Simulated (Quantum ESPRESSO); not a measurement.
# Band extrema and thermoelectric coefficients of NaHO, part 3 of 5

How do electrons and holes move in NaHO? Find the band edges, their curvature and the transport coefficients against doping.

Quantum ESPRESSO 7.5; DFT PBEsol, scalar-relativistic, plane waves, GBRV ultrasoft pseudopotentials.

So far, gap on the ground-state mesh (eV): step 2 (a first look on a coarse mesh) 3.21; step 3 (relaxing the structure) 3.36. The relaxed cell has a = 3.757, c = 7.393 Å (conventional setting).

### Step 4. Ground state

The self-consistent density of the unstrained cell, on which its band runs build.

The input, scf.in:

```
&CONTROL
  calculation = 'scf'
  prefix      = 'x'
  outdir      = './tmp'
  pseudo_dir  = './pseudo'
  tprnfor     = .true.
  tstress     = .true.
/
&SYSTEM
  ibrav       = 0
  nat         = 3
  ntyp        = 3
  ecutwfc     = 45.0
  ecutrho     = 270.0
  occupations = 'fixed'
  nbnd        = 10
/
&ELECTRONS
  conv_thr         = 1.0d-12
  mixing_beta      = 0.7
  electron_maxstep = 100
/
ATOMIC_SPECIES
 Na     22.9898  Na.upf
 H       1.0080  H.upf
 O      15.9990  O.upf
CELL_PARAMETERS angstrom
     1.878585722    1.084601972    2.464247076
    -1.878585722    1.084601972    2.464247076
     0.000000000   -2.169203944    2.464247076
ATOMIC_POSITIONS crystal
 Na     0.017085973   0.017085973   0.017085973
 H      0.614552942   0.614552942   0.614552942
 O      0.481566085   0.481566085   0.481566085
K_POINTS automatic
 9 9 9 0 0 0
```

On the command line:

```console
OMP_NUM_THREADS=1 mpirun -n 4 pw.x -nk 4 -in scf.in > scf.out
```

The log of the run:

```text
[banner, memory and clock lines left out]
Program PWSCF v.7.5

     Message from routine setup:
     using ibrav=0 with symmetry is DISCOURAGED, use correct ibrav instead

     G-vector sticks info

     bravais-lattice index     =            0
     lattice parameter (alat)  =       6.2039  a.u.
     unit-cell volume          =     203.2982 (a.u.)^3
     number of atoms/cell      =            3
     number of atomic types    =            3
     number of electrons       =        16.00
     number of Kohn-Sham states=           10
     kinetic-energy cutoff     =      45.0000  Ry
     charge density cutoff     =     270.0000  Ry
     scf convergence threshold =      1.0E-12
     mixing beta               =       0.7000
     number of iterations used =            8  plain     mixing
     Exchange-correlation= SLA  PW   PSX  PSC
                           (   1   4  10   8   0   0   0)

     celldm(1)=   6.203934  celldm(2)=   0.000000  celldm(3)=   0.000000
     celldm(4)=   0.000000  celldm(5)=   0.000000  celldm(6)=   0.000000

     crystal axes: (cart. coord. in units of alat)
               a(1) = (   0.572220   0.330371   0.750613 )
               a(2) = (  -0.572220   0.330371   0.750613 )
               a(3) = (   0.000000  -0.660742   0.750613 )

     reciprocal axes: (cart. coord. in units 2 pi/alat)
               b(1) = (  0.873790  0.504483  0.444082 )
               b(2) = ( -0.873790  0.504483  0.444082 )
               b(3) = (  0.000000 -1.008966  0.444082 )

     PseudoPot. # 1 for Na read from file:
     ./pseudo/Na.upf
     Pseudo is Ultrasoft, Zval =  9.0
     Using radial grid of  819 points,  5 beta functions with:
                l(1) =   0
                l(2) =   0
                l(3) =   1
                l(4) =   1
                l(5) =   2
     Q(r) pseudized with  8 coefficients,  rinner =    1.250   1.250   1.250
                                                       1.250   1.250

     PseudoPot. # 2 for H  read from file:
     ./pseudo/H.upf
     Pseudo is Ultrasoft, Zval =  1.0
     Using radial grid of  615 points,  2 beta functions with:
                l(1) =   0
                l(2) =   0
     Q(r) pseudized with  8 coefficients,  rinner =    0.700

     PseudoPot. # 3 for O  read from file:
     ./pseudo/O.upf
     Pseudo is Ultrasoft + core correction, Zval =  6.0
     Using radial grid of  737 points,  5 beta functions with:
                l(1) =   0
                l(2) =   0
                l(3) =   1
                l(4) =   1
                l(5) =   2
     Q(r) pseudized with  8 coefficients,  rinner =    0.900   0.900   0.900
                                                       0.900   0.900

     atomic species   valence    mass     pseudopotential
     Na                9.00    22.98980     Na( 1.00)
     H                 1.00     1.00800     H ( 1.00)
     O                 6.00    15.99900     O ( 1.00)

      6 Sym. Ops. (no inversion) found

   Cartesian axes

     site n.     atom                  positions (alat units)
         1        Na     tau(   1) = (  -0.0000000  -0.0000000   0.0384749  )
         2        H      tau(   2) = (   0.0000000  -0.0000000   1.3838740  )
         3        O      tau(   3) = (   0.0000000   0.0000000   1.0844090  )

     number of k points=    85
                       cart. coord. in units 2pi/alat
        k(    1) = (   0.0000000   0.0000000   0.0000000), wk =   0.0027435
        k(    2) = (   0.0000000  -0.1121074   0.0493424), wk =   0.0164609
        k(    3) = (   0.0000000  -0.2242147   0.0986848), wk =   0.0164609
        k(    4) = (   0.0000000  -0.3363221   0.1480272), wk =   0.0164609
        k(    5) = (   0.0000000  -0.4484294   0.1973696), wk =   0.0164609
        k(    6) = (  -0.0970878  -0.0560537   0.0986848), wk =   0.0164609
        k(    7) = (  -0.0970878  -0.1681610   0.1480272), wk =   0.0329218
        k(    8) = (  -0.0970878  -0.2802684   0.1973696), wk =   0.0329218
        k(    9) = (  -0.0970878  -0.3923758   0.2467120), wk =   0.0329218
        k(   10) = (  -0.0970878   0.5044831  -0.1480272), wk =   0.0329218
        k(   11) = (  -0.0970878   0.3923758  -0.0986848), wk =   0.0329218
        k(   12) = (  -0.0970878   0.2802684  -0.0493424), wk =   0.0329218
        k(   13) = (  -0.0970878   0.1681610  -0.0000000), wk =   0.0164609
        k(   14) = (  -0.1941756  -0.1121074   0.1973696), wk =   0.0164609
        k(   15) = (  -0.1941756  -0.2242147   0.2467120), wk =   0.0329218
        k(   16) = (  -0.1941756  -0.3363221   0.2960544), wk =   0.0329218
[...]
k(   78) = (  -0.0000000   0.7847515   0.0986848), wk =   0.0164609
        k(   79) = (  -0.0000000   0.6726441   0.1480272), wk =   0.0164609
        k(   80) = (  -0.0970878  -0.0560537   0.5427664), wk =   0.0164609
        k(   81) = (  -0.0970878   0.8408052   0.1480272), wk =   0.0329218
        k(   82) = (  -0.0970878   0.7286978   0.1973696), wk =   0.0329218
        k(   83) = (   0.6796147   0.3923758  -0.2467120), wk =   0.0164609
        k(   84) = (  -0.0000000   0.0000000   0.5921088), wk =   0.0054870
        k(   85) = (  -0.0000000   0.8968589   0.1973696), wk =   0.0164609

     Dense  grid:    15211 G-vectors     FFT dimensions: (  36,  36,  36)

     Smooth grid:     8275 G-vectors     FFT dimensions: (  27,  27,  27)

     Check: negative core charge=   -0.000003

     Initial potential from superposition of free atoms

     starting charge      15.9936, renormalised to      16.0000
     Starting wfcs are   10 randomized atomic wfcs

     per-process dynamical memory:    22.7 Mb

     Self-consistent Calculation

     iteration #  1     ecut=    45.00 Ry     beta= 0.70
     Davidson diagonalization with overlap
     ethr =  1.00E-02,  avg # of iterations =  3.8

     total energy              =    -128.47012716 Ry
     estimated scf accuracy    <       0.45494120 Ry

     iteration #  2     ecut=    45.00 Ry     beta= 0.70
     Davidson diagonalization with overlap
     ethr =  2.84E-03,  avg # of iterations =  2.4

     total energy              =    -128.56250857 Ry
     estimated scf accuracy    <       0.62703387 Ry

     iteration #  3     ecut=    45.00 Ry     beta= 0.70
     Davidson diagonalization with overlap
     ethr =  2.84E-03,  avg # of iterations =  2.0

     total energy              =    -128.67821103 Ry
     estimated scf accuracy    <       0.00289333 Ry

     iteration #  4     ecut=    45.00 Ry     beta= 0.70
     Davidson diagonalization with overlap
     ethr =  1.81E-05,  avg # of iterations =  3.2

     total energy              =    -128.67855843 Ry
[...]
k =-0.1942-0.3363 0.2961 (  1042 PWs)   bands (ev):

   -46.8954 -19.0857 -18.9963 -18.9735 -14.7824  -2.3639   0.8357   1.4904
[...]
k =-0.1942 0.5605-0.0987 (  1036 PWs)   bands (ev):

[...]
k =-0.1942 0.4484-0.0493 (  1030 PWs)   bands (ev):

[...]
k =-0.1942 0.3363-0.0000 (  1032 PWs)   bands (ev):

[...]
k =-0.2913-0.1682 0.2961 (  1032 PWs)   bands (ev):

[...]
k =-0.2913-0.2803 0.3454 (  1032 PWs)   bands (ev):

[...]
k =-0.2913 0.6166-0.0493 (  1025 PWs)   bands (ev):

[...]
k =-0.2913 0.5045-0.0000 (  1034 PWs)   bands (ev):

[...]
k =-0.3884-0.2242 0.3947 (  1029 PWs)   bands (ev):

[...]
k =-0.3884 0.6726-0.0000 (  1028 PWs)   bands (ev):

[...]
k =-0.0000 0.0000 0.1480 (  1039 PWs)   bands (ev):

[...]
k =-0.0000-0.1121 0.1974 (  1045 PWs)   bands (ev):

[...]
k =-0.0000-0.2242 0.2467 (  1043 PWs)   bands (ev):

[...]
k =-0.0000-0.3363 0.2961 (  1045 PWs)   bands (ev):

[...]
k =-0.0000 0.5605-0.0987 (  1039 PWs)   bands (ev):

[...]
k =-0.0000 0.4484-0.0493 (  1039 PWs)   bands (ev):

[...]
k =-0.0000 0.3363-0.0000 (  1041 PWs)   bands (ev):

[...]
k =-0.0000 0.2242 0.0493 (  1045 PWs)   bands (ev):

[...]
k =-0.0971-0.0561 0.2467 (  1053 PWs)   bands (ev):

[...]
k =-0.0971-0.1682 0.2961 (  1043 PWs)   bands (ev):

[...]
k =-0.0971-0.2803 0.3454 (  1046 PWs)   bands (ev):

[...]
k =-0.0971 0.6166-0.0493 (  1037 PWs)   bands (ev):

[...]
k =-0.0971 0.5045-0.0000 (  1042 PWs)   bands (ev):

[...]
k =-0.0971 0.3924 0.0493 (  1032 PWs)   bands (ev):

[...]
k =-0.0971 0.2803 0.0987 (  1041 PWs)   bands (ev):

[...]
k =-0.1942-0.1121 0.3454 (  1042 PWs)   bands (ev):

[...]
k =-0.1942-0.2242 0.3947 (  1041 PWs)   bands (ev):

[...]
k =-0.1942 0.6726-0.0000 (  1027 PWs)   bands (ev):

[...]
k =-0.1942 0.5605 0.0493 (  1031 PWs)   bands (ev):

[...]
k =-0.1942 0.4484 0.0987 (  1032 PWs)   bands (ev):

[...]
k =-0.1942 0.3363 0.1480 (  1039 PWs)   bands (ev):

[...]
k =-0.2913-0.1682 0.4441 (  1039 PWs)   bands (ev):

[...]
k =-0.2913 0.7287 0.0493 (  1031 PWs)   bands (ev):

[...]
k =-0.2913 0.6166 0.0987 (  1025 PWs)   bands (ev):

[...]
k =-0.2913 0.5045 0.1480 (  1036 PWs)   bands (ev):

[...]
k =-0.2913 0.3924 0.1974 (  1037 PWs)   bands (ev):

[...]
k = 0.4854 0.2803-0.3454 (  1025 PWs)   bands (ev):

[...]
k = 0.4854 0.1682-0.2961 (  1029 PWs)   bands (ev):

[...]
k = 0.4854 0.0561-0.2467 (  1036 PWs)   bands (ev):

[...]
k = 0.3884 0.2242-0.2467 (  1023 PWs)   bands (ev):

[...]
k = 0.3884 0.1121-0.1974 (  1033 PWs)   bands (ev):

[...]
k = 0.2913 0.1682-0.1480 (  1034 PWs)   bands (ev):

[...]
k =-0.0000 0.0000 0.2961 (  1048 PWs)   bands (ev):

[...]
k =-0.0000-0.1121 0.3454 (  1040 PWs)   bands (ev):

[...]
k =-0.0000-0.2242 0.3947 (  1042 PWs)   bands (ev):

[...]
k =-0.0000 0.6726-0.0000 (  1029 PWs)   bands (ev):

[...]
k =-0.0000 0.5605 0.0493 (  1036 PWs)   bands (ev):

[...]
k =-0.0000 0.4484 0.0987 (  1041 PWs)   bands (ev):

[...]
k =-0.0971-0.0561 0.3947 (  1038 PWs)   bands (ev):

[...]
k =-0.0971-0.1682 0.4441 (  1044 PWs)   bands (ev):

[...]
k =-0.0971 0.7287 0.0493 (  1033 PWs)   bands (ev):

[...]
k =-0.0971 0.6166 0.0987 (  1030 PWs)   bands (ev):

[...]
k =-0.1942-0.1121 0.4934 (  1043 PWs)   bands (ev):

[...]
k =-0.1942 0.5605 0.1974 (  1032 PWs)   bands (ev):

[...]
k = 0.5825 0.3363-0.2961 (  1033 PWs)   bands (ev):

[...]
k = 0.5825 0.2242-0.2467 (  1029 PWs)   bands (ev):

[...]
k = 0.4854 0.2803-0.1974 (  1030 PWs)   bands (ev):

[...]
k =-0.0000 0.0000 0.4441 (  1024 PWs)   bands (ev):

[...]
k =-0.0000-0.1121 0.4934 (  1034 PWs)   bands (ev):

[...]
k =-0.0000 0.7848 0.0987 (  1034 PWs)   bands (ev):

   -46.8919 -19.0768 -19.0138 -18.9923 -14.6361  -2.9700   0.9604   1.3901
     9.7440  11.7295

          k =-0.0000 0.6726 0.1480 (  1036 PWs)   bands (ev):

   -46.8922 -19.0562 -19.0286 -18.9982 -14.6611  -2.7658   0.7392   1.3152
    10.1174  12.0113

          k =-0.0971-0.0561 0.5428 (  1032 PWs)   bands (ev):

   -46.8915 -19.0881 -19.0002 -18.9942 -14.6139  -3.1397   1.2785   1.3273
     9.2382  11.8238

          k =-0.0971 0.8408 0.1480 (  1032 PWs)   bands (ev):

   -46.8911 -19.0820 -19.0080 -18.9983 -14.6060  -3.0966   1.1044   1.2846
     9.6219  12.0378

          k =-0.0971 0.7287 0.1974 (  1035 PWs)   bands (ev):

   -46.8915 -19.0613 -19.0194 -19.0052 -14.6364  -2.9069   0.9296   1.2039
    10.0532  12.3044

          k = 0.6796 0.3924-0.2467 (  1033 PWs)   bands (ev):

   -46.8910 -19.0774 -19.0090 -19.0030 -14.6060  -3.0737   1.0747   1.2312
     9.7513  12.2281

          k =-0.0000 0.0000 0.5921 (  1039 PWs)   bands (ev):

   -46.8908 -19.0997 -18.9965 -18.9965 -14.5703  -3.2761   1.3164   1.3164
     9.0831  12.0876

          k =-0.0000 0.8969 0.1974 (  1027 PWs)   bands (ev):

   -46.8906 -19.0961 -19.0018 -18.9976 -14.5671  -3.2518   1.2137   1.2973
     9.2947  12.2193

     highest occupied, lowest unoccupied level (ev):     1.9091    5.2661

!    total energy              =    -128.67860471 Ry
     estimated scf accuracy    <          8.4E-13 Ry

     The total energy is the sum of the following terms:
     one-electron contribution =     -81.15574895 Ry
     hartree contribution      =      46.15908853 Ry
     xc contribution           =     -22.10608470 Ry
     ewald contribution        =     -71.57585959 Ry

     convergence has been achieved in  11 iterations

     Forces acting on atoms (cartesian axes, Ry/au):

     atom    1 type  1   force =     0.00000000   -0.00000000   -0.00001131
     atom    2 type  2   force =    -0.00000000    0.00000000    0.00001814
     atom    3 type  3   force =    -0.00000000    0.00000000   -0.00000682

     Total force =     0.000022     Total SCF correction =     0.000003
     SCF correction compared to forces is large: reduce conv_thr to get better values

     Computing stress (Cartesian axis) and pressure

          total   stress  (Ry/bohr**3)                   (kbar)     P=        0.38
   0.00000253   0.00000000  -0.00000000            0.37        0.00       -0.00
  -0.00000000   0.00000253  -0.00000000           -0.00        0.37       -0.00
   0.00000000   0.00000000   0.00000267            0.00        0.00        0.39

     XML data file, charge density, pseudopotentials, collected wavefunctions
```

Run time: 4.6 s. Hardware: 4 MPI ranks of Arm Neoverse V2, shared host; peak memory 0.09 GiB.

Numbers from this step:

* pressure: 0.03767 GPa

At this level the gap is 3.36 eV on the k-mesh of the self-consistent run, which can miss the band edges.

(Continued in part 4 of 5.)

[Launcher and loader lines and one remark on files are left out of these logs.]

[Logs are printed without paths, hosts, clocks, repeated set-up lines and the standing remarks that a program may print on its own settings, such as how far it seeks lower states.]

[Hosts, paths, dates, database ids (printed as entryN), source tags and the programs' standing remarks are cut or masked in the printed files.]
